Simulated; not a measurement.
# C_i (6-fold void) (+1) in a 128-atom cell of C (Fd-3m)

How does the lattice of C (Fd-3m) respond to C_i (6-fold void) at charge +1, and which states lie at the filling edge? The model is a cell of 128 host atoms with 1 C put in.

Program: an electronic-structure code. Level of theory: plane-wave PAW DFT, PBEsol; relaxation and single points of a defect supercell at fixed charge in a uniform background. Results are calculated unless marked as measured.

### Step 1. The starting structure

The cell holds 129 atoms: 129 C. Its edges and angles: a = 10.052 Å, b = 10.052 Å, c = 10.052 Å, α = 60.0°, β = 60.0°, γ = 60.0°. It derives from C (space group Fd-3m). Nearest the centre at fractional (0.531, 0.156, 0.656): C129 at 0.00 Å, C78 at 1.47 Å, C72 at 1.47 Å, C70 at 1.47 Å, C79 at 1.47 Å, C77 at 1.47 Å, C71 at 1.47 Å, C48 at 2.31 Å. The cell carries charge +1.

Known beforehand: the electronic dielectric constant, 5.87, and the static one, 5.87, from a response run on this crystal (DFPT, PBEsol) at that run's own cell.

The cell's shortest repeat is 10.1 Å.

Spin is on, and the cell's moment is fixed at 1 μB.

### Step 2. Relaxing the atoms, PBEsol

Each atom starts 0.05 Å or so off its site in a random direction: a symmetric start keeps its symmetry, and would miss off-centre moves and Jahn–Teller distortions. Forces are taken at one point at (¼, ¼, ¼). The cell holds 1 electron fewer than the neutral one, with a uniform background that keeps it neutral on the whole. The electron count is odd, so at least one spin is unpaired; this run locks the moment at 1 μB.

File qp1_M1.relax/input.yaml:

```yaml
crystal:
  lattice:
    - [0.0, 1.7769015, 1.7769015]
    - [1.7769015, 0.0, 1.7769015]
    - [1.7769015, 1.7769015, 0.0]
  atoms:
    - { symbol: C, position: [0.0, 0.0, 0.0] }
    - { symbol: C, position: [0.25, 0.25, 0.25] }
  supercell: [4, 4, 4]
  defects:
    - { interstitial: { symbol: C, position: [0.53125, 0.15625, 0.65625] } }
total_charge: 1
basis:
  ecutwfc: 420
  xc_grid: 2
hamiltonian:
  xc: pbesol
kpoints:
  mp_grid: { grid: [1, 1, 1], shift: [0.25, 0.25, 0.25] }
magnetization:
  spin_polarized: true
  initial_magnetization: 1
  spin_locking: { lock_magnetization: hard }
scf:
  occupations: { method: fixed }
  max_iter: 60
output:
  forces: true
  charged_corrections: { epsilon: 5.87, static_epsilon: 5.87 }
relax:
  f_tol: 0.02
  max_steps: 80
  random_displacement: { amplitude: 0.05, seed: 7007 }
checkpoint:
  write: "../qp1_M1.relax.run"
  compress: false
  write_wavefunctions: true
  write_every: 100000
```

Started as:

```bash
dft run input.yaml --threads 8 --pin off --max-ram 22609MiB --backend cpu --events-out ev --progress --plain --runs-dir out
```

Numbers of over 12 decimals in the logs are rounded to 6 here.

Output:

```text
[... repeated set-up lines and file paths are left out, and long positions are rounded to six places ...]
Engine: dft, aarch64-unknown-linux-gnu
Pseudopotentials: kind: paw
Pseudopotential: C, paw, valence charge 4, recommended cutoff 420 eV (normal), C.paw
Functional definition: PBEsol
  exchange = pbesol_x
  correlation = pbesol_c
Crystal: 129 atoms, lattice volume = 718.125 Å³
Basis set: ecut = 420 eV, 14163 PW (Γ), exchange–correlation on 144×144×144 points (8 copies of the dense FFT grid, shifted against one another)
Bands: 387, of which v1, the nominal top of the filled ones, is band 258 counted from 1 (257 counted from 0)
Symmetry: 1 space group operations
k-points: 1
Non-local potential: C, projectors of the file, l = 0: 2, l = 1: 2, l = 2: 1
PAW form: soft (Blöchl's): semilocal exchange-correlation on the pseudo side does not see the compensation charge
PAW frozen core: C, regenerated for the run's functional, and the local potential with it (the file was generated under x = pbe(κ = 0.804, μ = 0.219515), c = pbe(β = 0.066725))
PAW one-centre angular grid: C, 110 points (default); XC on 64 Gauss nodes
Initial density: superposition of atomic densities (chi_scale 0.1, normalization cell)
Starting moments: Σ|m| = 1 μB on 129 of 129 sites
Initial wavefunctions: pseudopotential atomic-orbital guess
Functional: x = pbesol(κ = 0.804, μ = 0.123457), c = pbesol(β = 0.046)
SCF iter   1: F=—  HF=-31840.896693 eV  |F-HF|=—  |Δ(HF+E_count)|=         —  Δρ=7.14e-2 (↑7.14e-2 ↓7.13e-2)  dr2=1.04e2  dr2_m=9.09e-2  M=1.000 μB ∫|m|=1.002 μB  β_m=0.30  ethr=3.10e-3  ⟨swp⟩=5.0  Hψ=2616  notcnv=0  defer=254
preconditioner: auto → Resta (q_TF=auto, 2.581 Å⁻¹)  ε∞=4.3  [insulator: Δε(μ)=0.843 eV  Ē_g=17.269 eV  n_scr=180 (ndim 8)  ℏωp=31.4 eV  f_vac=0.000  ε∞_Penn≈4.3]
spin=Collinear: Resta preconditioning applied to the charge; magnetization (m = ρ↑ − ρ↓) channel mixes plain (no charge-response kernel on spin).
SCF iter   2: F=—  HF=-31824.795243 eV  |F-HF|=—  |Δ(HF+E_count)|=    1.61e1  Δρ=5.17e-2 (↑5.17e-2 ↓5.17e-2)  dr2=5.54e1  dr2_m=4.62e-2  M=1.000 μB ∫|m|=1.007 μB  β_m=0.65  ethr=3.10e-3  ⟨swp⟩=3.0  Hψ=1310  notcnv=0  defer=254
SCF iter   3: F=—  HF=-31805.228679 eV  |F-HF|=—  |Δ(HF+E_count)|=    1.96e1  Δρ=3.79e-3 (↑3.78e-3 ↓3.79e-3)  dr2=1.78e-1  dr2_m=1.51e-4  M=1.000 μB ∫|m|=1.063 μB  β_m=0.78  ethr=3.10e-3  ⟨swp⟩=2.5  Hψ=1058  notcnv=0  defer=255
SCF iter   4: F=—  HF=-31805.395305 eV  |F-HF|=—  |Δ(HF+E_count)|=   1.67e-1  Δρ=1.23e-3 (↑1.23e-3 ↓1.21e-3)  dr2=2.18e-2  dr2_m=8.17e-5  M=1.000 μB ∫|m|=1.070 μB  β_m=0.89  ethr=3.46e-5  ⟨swp⟩=3.0  Hψ=1308  notcnv=0  defer=255
SCF iter   5: F=—  HF=-31805.411379 eV  |F-HF|=—  |Δ(HF+E_count)|=   1.61e-2  Δρ=2.76e-4 (↑2.76e-4 ↓2.04e-4)  dr2=2.39e-3  dr2_m=4.30e-5  M=1.000 μB ∫|m|=1.073 μB  β_m=0.79  ethr=4.23e-6  ⟨swp⟩=3.0  Hψ=1050  notcnv=0  defer=255
SCF iter   6: F=—  HF=-31805.410378 eV  |F-HF|=—  |Δ(HF+E_count)|=   1.00e-3  Δρ=4.92e-5 (↑4.92e-5 ↓4.59e-5)  dr2=4.20e-5  dr2_m=4.17e-7  M=1.000 μB ∫|m|=1.073 μB  β_m=0.83  ethr=4.65e-7  ⟨swp⟩=2.0  Hψ=915  notcnv=0  defer=255
SCF iter   7: F=—  HF=-31805.410412 eV  |F-HF|=—  |Δ(HF+E_count)|=   3.39e-5  Δρ=1.70e-5 (↑1.70e-5 ↓1.53e-5)  dr2=4.83e-6  dr2_m=5.21e-8  M=1.000 μB ∫|m|=1.074 μB  β_m=0.82  ethr=1.94e-9  ⟨swp⟩=4.0  Hψ=1817  notcnv=0
SCF iter   8: F=-31805.410413 eV  HF=-31805.410413 eV  |F-HF|=8.77e-9  |Δ(HF+E_count)|=   1.85e-6  Δρ=2.45e-6 (↑2.30e-6 ↓2.45e-6)  dr2=1.09e-7  dr2_m=1.65e-9  M=1.000 μB ∫|m|=1.074 μB  ethr=9.38e-10  ⟨swp⟩=3.0  Hψ=1557  notcnv=0
SCF 1 converged in 8 iterations: F = -31805.410413 eV  dr2 = 1.09e-7
  greatest PAW one-centre occupation: 0.769 electrons in one spin orbital (limit 2), on the C atom at site 128 (counted from 0), in its partial waves of l = 0
relax step   1: F+E_penalty+E_count = -31805.41041338 eV  Δ(F+E_penalty+E_count) = +0.000e0 eV  max|allowed force component| = 7.916e0 eV/Å  Δτ_max = 0.0000 Å  (8 SCF iters, dr2 threshold 1.00e-5 eV, accepted)
[... the SCF cycles and remarks between the steps are left out from here to the last step ...]
relax step   2: F+E_penalty+E_count = -31812.43781624 eV  Δ(F+E_penalty+E_count) = -7.027e0 eV  max|allowed force component| = 4.337e0 eV/Å  Δτ_max = 0.0787 Å  (5 SCF iters, dr2 threshold 1.00e-4 eV, accepted)
relax step   3: F+E_penalty+E_count = -31815.11091874 eV  Δ(F+E_penalty+E_count) = -2.673e0 eV  max|allowed force component| = 5.255e0 eV/Å  Δτ_max = 0.2000 Å  (7 SCF iters, dr2 threshold 1.00e-4 eV, accepted)
relax step   4: F+E_penalty+E_count = -31815.98767418 eV  Δ(F+E_penalty+E_count) = -8.768e-1 eV  max|allowed force component| = 5.896e0 eV/Å  Δτ_max = 0.2000 Å  (7 SCF iters, dr2 threshold 1.00e-4 eV, accepted)
relax step   5: F+E_penalty+E_count = -31817.32476633 eV  Δ(F+E_penalty+E_count) = -1.337e0 eV  max|allowed force component| = 4.107e0 eV/Å  Δτ_max = 0.2000 Å  (8 SCF iters, dr2 threshold 1.00e-4 eV, accepted)
relax step   6: F+E_penalty+E_count = -31818.84681014 eV  Δ(F+E_penalty+E_count) = -1.522e0 eV  max|allowed force component| = 1.600e0 eV/Å  Δτ_max = 0.2000 Å  (12 SCF iters, dr2 threshold 1.00e-4 eV, accepted)
relax step   7: F+E_penalty+E_count = -31819.17010097 eV  Δ(F+E_penalty+E_count) = -3.233e-1 eV  max|allowed force component| = 6.033e-1 eV/Å  Δτ_max = 0.1062 Å  (8 SCF iters, dr2 threshold 1.00e-4 eV, accepted)
relax step   8: F+E_penalty+E_count = -31818.86212517 eV  Δ(F+E_penalty+E_count) = +3.080e-1 eV  max|allowed force component| = 1.472e0 eV/Å  Δτ_max = 0.1206 Å  (8 SCF iters, dr2 threshold 5.17e-5 eV, rejected (line search))
relax step   9: F+E_penalty+E_count = -31819.20251682 eV  Δ(F+E_penalty+E_count) = -3.242e-2 eV  max|allowed force component| = 3.972e-1 eV/Å  Δτ_max = 0.0315 Å  (10 SCF iters, accepted)
relax step  10: F+E_penalty+E_count = -31819.19992773 eV  Δ(F+E_penalty+E_count) = +2.589e-3 eV  max|allowed force component| = 2.532e-1 eV/Å  Δτ_max = 0.0135 Å  (6 SCF iters, dr2 threshold 2.24e-5 eV, rejected (line search))
relax step  11: F+E_penalty+E_count = -31819.20737522 eV  Δ(F+E_penalty+E_count) = -4.858e-3 eV  max|allowed force component| = 6.423e-2 eV/Å  Δτ_max = 0.0067 Å  (8 SCF iters, accepted)
relax step  12: F+E_penalty+E_count = -31819.20812913 eV  Δ(F+E_penalty+E_count) = -7.539e-4 eV  max|allowed force component| = 2.863e-2 eV/Å  Δτ_max = 0.0025 Å  (8 SCF iters, accepted)
relax step  13: F+E_penalty+E_count = -31819.20823961 eV  Δ(F+E_penalty+E_count) = -1.105e-4 eV  max|allowed force component| = 2.350e-2 eV/Å  Δτ_max = 0.0006 Å  (7 SCF iters, accepted)
SCF iter   1: F=—  HF=-31819.208262 eV  |F-HF|=—  |Δ(HF+E_count)|=         —  Δρ=2.60e-5 (↑2.60e-5 ↓2.34e-5)  dr2=9.55e-6  dr2_m=4.82e-7  M=1.000 μB ∫|m|=1.096 μB  β_m=0.30  ethr=1.11e-8  ⟨swp⟩=4.5  Hψ=1458  notcnv=0  defer=242
SCF iter   2: F=—  HF=-31819.208260 eV  |F-HF|=—  |Δ(HF+E_count)|=   1.49e-6  Δρ=1.68e-5 (↑1.68e-5 ↓1.59e-5)  dr2=3.67e-6  dr2_m=2.13e-7  M=1.000 μB ∫|m|=1.096 μB  β_m=0.55  ethr=1.86e-9  ⟨swp⟩=1.5  Hψ=791  notcnv=0  defer=242
SCF iter   3: F=—  HF=-31819.208259 eV  |F-HF|=—  |Δ(HF+E_count)|=   8.53e-7  Δρ=6.76e-6 (↑6.76e-6 ↓2.89e-6)  dr2=4.24e-7  dr2_m=6.93e-8  M=1.000 μB ∫|m|=1.096 μB  β_m=0.51  ethr=7.13e-10  ⟨swp⟩=2.5  Hψ=1048  notcnv=0  defer=242
iter 4 did not close the SCF: its close was put off for a magnetic moment that had not settled (scf_convergence_deferred on its scf_iter line)
SCF iter   4: F=-31819.208259 eV  HF=-31819.208259 eV  |F-HF|=4.95e-10  |Δ(HF+E_count)|=   3.38e-8  Δρ=1.34e-6 (↑1.05e-6 ↓1.34e-6)  dr2=1.42e-8  dr2_m=3.02e-9  M=1.000 μB ∫|m|=1.096 μB  β_m=0.57  ethr=1.94e-11  ⟨swp⟩=3.5  Hψ=1813  notcnv=0
iter 5 did not close the SCF: its close was put off for a magnetic moment that had not settled (scf_convergence_deferred on its scf_iter line)
SCF iter   5: F=-31819.208259 eV  HF=-31819.208259 eV  |F-HF|=2.47e-10  |Δ(HF+E_count)|=   4.31e-9  Δρ=7.17e-7 (↑7.17e-7 ↓4.42e-7)  dr2=2.91e-9  dr2_m=1.46e-9  M=1.000 μB ∫|m|=1.096 μB  β_m=0.74  ethr=2.77e-12  ⟨swp⟩=1.0  Hψ=1830  notcnv=0
SCF iter   6: F=-31819.208259 eV  HF=-31819.208259 eV  |F-HF|=4.91e-10  |Δ(HF+E_count)|=   1.24e-9  Δρ=4.05e-7 (↑4.05e-7 ↓9.25e-8)  dr2=9.99e-10  dr2_m=3.59e-10  M=1.000 μB ∫|m|=1.096 μB  ethr=1.00e-12  ⟨swp⟩=1.0  Hψ=1830  notcnv=0
SCF 14 converged in 6 iterations: F = -31819.208259 eV  dr2 = 9.99e-10
relax step  14: F+E_penalty+E_count = -31819.20825921 eV  Δ(F+E_penalty+E_count) = -1.960e-5 eV  max|allowed force component| = 1.657e-2 eV/Å  Δτ_max = 0.0005 Å  (6 SCF iters, accepted)
NSCF: frozen V_eff on 1 k-points
the band table was solved once a step of the walk had ended and its energy, with any forces and stress, was formed, with the checks that follow a solve (3706 applications of the Hamiltonian). They found nothing against the state; [...]
SCF converged after 6 iterations
Stability checked in part: among states of this total moment the steps that led to this state did not find it unstable. No probe was made; neither looks for a lower state of another moment (fixed_total_moment; see scf.lower_state_search)
Magnetization: 1.0000 μB (258.0000 up, 257.0000 down)
Absolute magnetization: 1.0983 μB (∫|ρ↑−ρ↓|, with the PAW one-centre terms)
Spin contamination: 0.0086 ħ² per cell (⟨S²⟩ above its minimum at these occupations)
Per-site moments (μB) at R_I (Å): [(6.935651487889845e-5, 0.633730), (-7.915166923134566e-5, 0.633167), (0.00020509, 0.633167), [... 126 left out ...]
Free energy (F): -31819.208259 eV
Harris-Foulkes:  -31819.208259 eV  (|F-HF|=4.91e-10)
Internal energy: -31819.208259 eV  (E = F + TS)
E sigma→0 (E₀):  -31819.208259 eV
Fermi energy:    14.017707 (↑ 14.017707, ↓ 13.414540) eV
--- Per-component energies (eV) ---
  E_band       = 2322.144113
  E_kinetic    = 11947.726568
  E_local      = -7833.419061  (includes V_loc(G=0)·N_el)
  E_nonlocal   = 3456.823493
  E_hartree    = 1708.481619
  E_xc         = -6247.743915
  E_vxc        = -7780.100192  (∫ρ·V_xc dr)
  E_paw        = -12306.749798  (= ΣΔE_a)
  E_vpaw       = -885.851063  (= ΣTr[D̂ρ^β])
  E_aug_tail   = 0.001123  (compensation charges beyond the density's cutoff)
  E_ewald      = -22547.050254
  E_core_change = 2.721965  (= ΣΔE_core)
  E_smearing   = -0.000000  (= −TS)
  E_closure    = 0.000000  (closes the sum)
  E_deformation_potential = 21.972490  (in the stress; not in F)
  Σ components = -31819.208259   (vs F -31819.208259, Δ=0.00e0)
--- Forces (eV/Å), atoms counted from 1 ---
  atom   1  C     -0.00037094    -0.00033607    -0.00004757
  atom   2  C     -0.00009359    -0.00056837    -0.00046304
  [... 67 atoms left out ...]
  atom  70  C     -0.00046102     0.00017496     0.00056102
  atom  71  C      0.00074838    -0.00145178    -0.00064792
  atom  72  C      0.00029788     0.00290632     0.00385177
  [... 4 atoms left out ...]
  atom  77  C      0.00142331    -0.00109265    -0.00055840
  atom  78  C      0.00323647     0.00039046     0.00237337
  atom  79  C     -0.00198635    -0.01656820    -0.00093429
  [... 22 atoms left out ...]
  atom 102  C      0.00078489    -0.00071734    -0.00101594
  atom 103  C     -0.00014576     0.00029546    -0.00107331
  [... 5 atoms left out ...]
  atom 109  C      0.00005068    -0.00108087    -0.00048067
  [... 19 atoms left out ...]
  atom 129  C     -0.00233771     0.01162666    -0.00381682
  max |Σ_I F_I| component: 2.47e-5 eV/Å
--- Charged-cell corrections in eV (Makov–Payne, q = +1.000 e, ε = 5.870) ---
  F (periodic)     = -31819.208259  (uncorrected; the corrections below are reported, never added to it)
  E_corr1          = +0.395600  (monopole, q²α_M/2εL)
  F Makov-Payne    = -31818.812659  (F + E_corr1; no measured alignment; for a localised charge, not one spread in a band: unchecked)
  no potential alignment in this run, which stands beside a crystal: run the host's input off dft write-host-input, and read the two finished runs by dft place-levels (neither reads a slab, a wire or a sheet, whose cell leaves a vacuum)
--- Band table (eV) ---
  k-point 0 ↑: bands = ["-8.2505", "-7.4028", "-6.9204", "-6.6866", [... 379 left out ...] "24.5245", "24.5504", "24.5723", "24.5973"]
  k-point 0 ↓: bands = ["-8.1702", "-7.3268", "-6.8628", "-6.6647", [... 379 left out ...] "24.5350", "24.5601", "24.5881", "24.6041"]
--- Relaxed structure (14 steps of the walk, 12 accepted, 0 SCFs on fresh bases) ---
  F+E_penalty+E_count = -31819.20825921 eV   max|allowed force component| = 1.657e-2 eV/Å
  atoms:
    - { symbol: C, position: [0.000123, -0.000161, -0.001504] }
    - { symbol: C, position: [0.063221, 0.061848, 0.061035] }
    [... 67 atoms left out ...]
    - { symbol: C, position: [0.565338, 0.057358, 0.557674] }
    - { symbol: C, position: [0.502390, -0.011320, 0.745878] }
    - { symbol: C, position: [0.573205, 0.040405, 0.804948] }
    [... 4 atoms left out ...]
    - { symbol: C, position: [0.503807, 0.245696, 0.491692] }
    - { symbol: C, position: [0.581707, 0.305509, 0.540305] }
    - { symbol: C, position: [0.454863, 0.294605, 0.794088] }
    [... 22 atoms left out ...]
    - { symbol: C, position: [0.819256, 0.057942, 0.557087] }
    - { symbol: C, position: [0.758306, -0.008585, 0.745516] }
    [... 5 atoms left out ...]
    - { symbol: C, position: [0.762709, 0.246187, 0.488091] }
    [... 19 atoms left out ...]
    - { symbol: C, position: [0.545904, 0.204014, 0.703556] }
```

Elapsed: 4.7 min, on 8 threads of Arm Neoverse V2, shared host; peak memory 3.4 GiB.

The steps of the relaxation:

| step | energy less that of the first step (eV) | largest force component (eV/Å) |
| --- | --- | --- |
| 1 | 0.0000 | 7.9156 |
| 2 | -7.0274 | 4.3366 |
| 3 | -9.7005 | 5.2548 |
| 4 | -10.5773 | 5.8956 |
| 5 | -11.9144 | 4.1066 |
| 6 | -13.4364 | 1.6000 |
| 7 | -13.7597 | 0.6033 |
| 8 | -13.4517 | 1.4716 |
| 9 | -13.7921 | 0.3972 |
| 10 | -13.7895 | 0.2532 |
| 11 | -13.7970 | 0.0642 |
| 12 | -13.7977 | 0.0286 |
| 13 | -13.7978 | 0.0235 |
| 14 | -13.7978 | 0.0166 |

Relaxation steps 8, 10 were tried and not accepted.

The atoms that moved most (Å, from the sites as typed, ahead of the random displacement, the mean shift of all atoms taken out):

| atom | dx | dy | dz | length |
| --- | --- | --- | --- | --- |
| C129 | 0.678 | 0.440 | 0.441 | 0.920 |
| C79 | 0.632 | -0.008 | -0.007 | 0.632 |
| C72 | -0.209 | 0.022 | -0.084 | 0.226 |
| C78 | -0.205 | -0.022 | 0.084 | 0.223 |
| C48 | 0.190 | -0.029 | -0.087 | 0.211 |
| C80 | 0.181 | 0.016 | 0.083 | 0.200 |
| C71 | -0.108 | -0.013 | -0.067 | 0.127 |
| C109 | -0.110 | 0.005 | 0.060 | 0.125 |

The largest force component ends at 0.0166 eV/Å, within the tolerance of 0.02 eV/Å. The energy fell by 13.80 eV, counted from the randomly displaced start.

Neighbours of C129 at the end:

| atom | distance (Å) |
| --- | --- |
| C79 | 1.287 |
| C78 | 1.402 |
| C72 | 1.404 |
| C77 | 2.173 |
| C103 | 2.177 |
| C80 | 2.180 |
| C48 | 2.187 |
| C71 | 2.213 |
| C109 | 2.215 |

Among the bonds that opened: C79–C72 1.54 to 2.18 Å; C79–C78 1.54 to 2.18 Å.

(Continued in part 2 of 2.)

[Logs are printed without paths, hosts, clocks, repeated set-up lines and the standing remarks that a program may print on its own settings, such as how far it seeks lower states.]

[Hosts, paths, dates, database ids (printed as entryN), source tags and the programs' standing remarks are cut or masked in the printed files.]

[A defect's name tells the site on which it was built; relaxed atoms can leave that site.]

[For some hosts the program warned that the k-mesh of the response run may be too coarse for force constants and the static dielectric constant; such warnings are not shown here.]
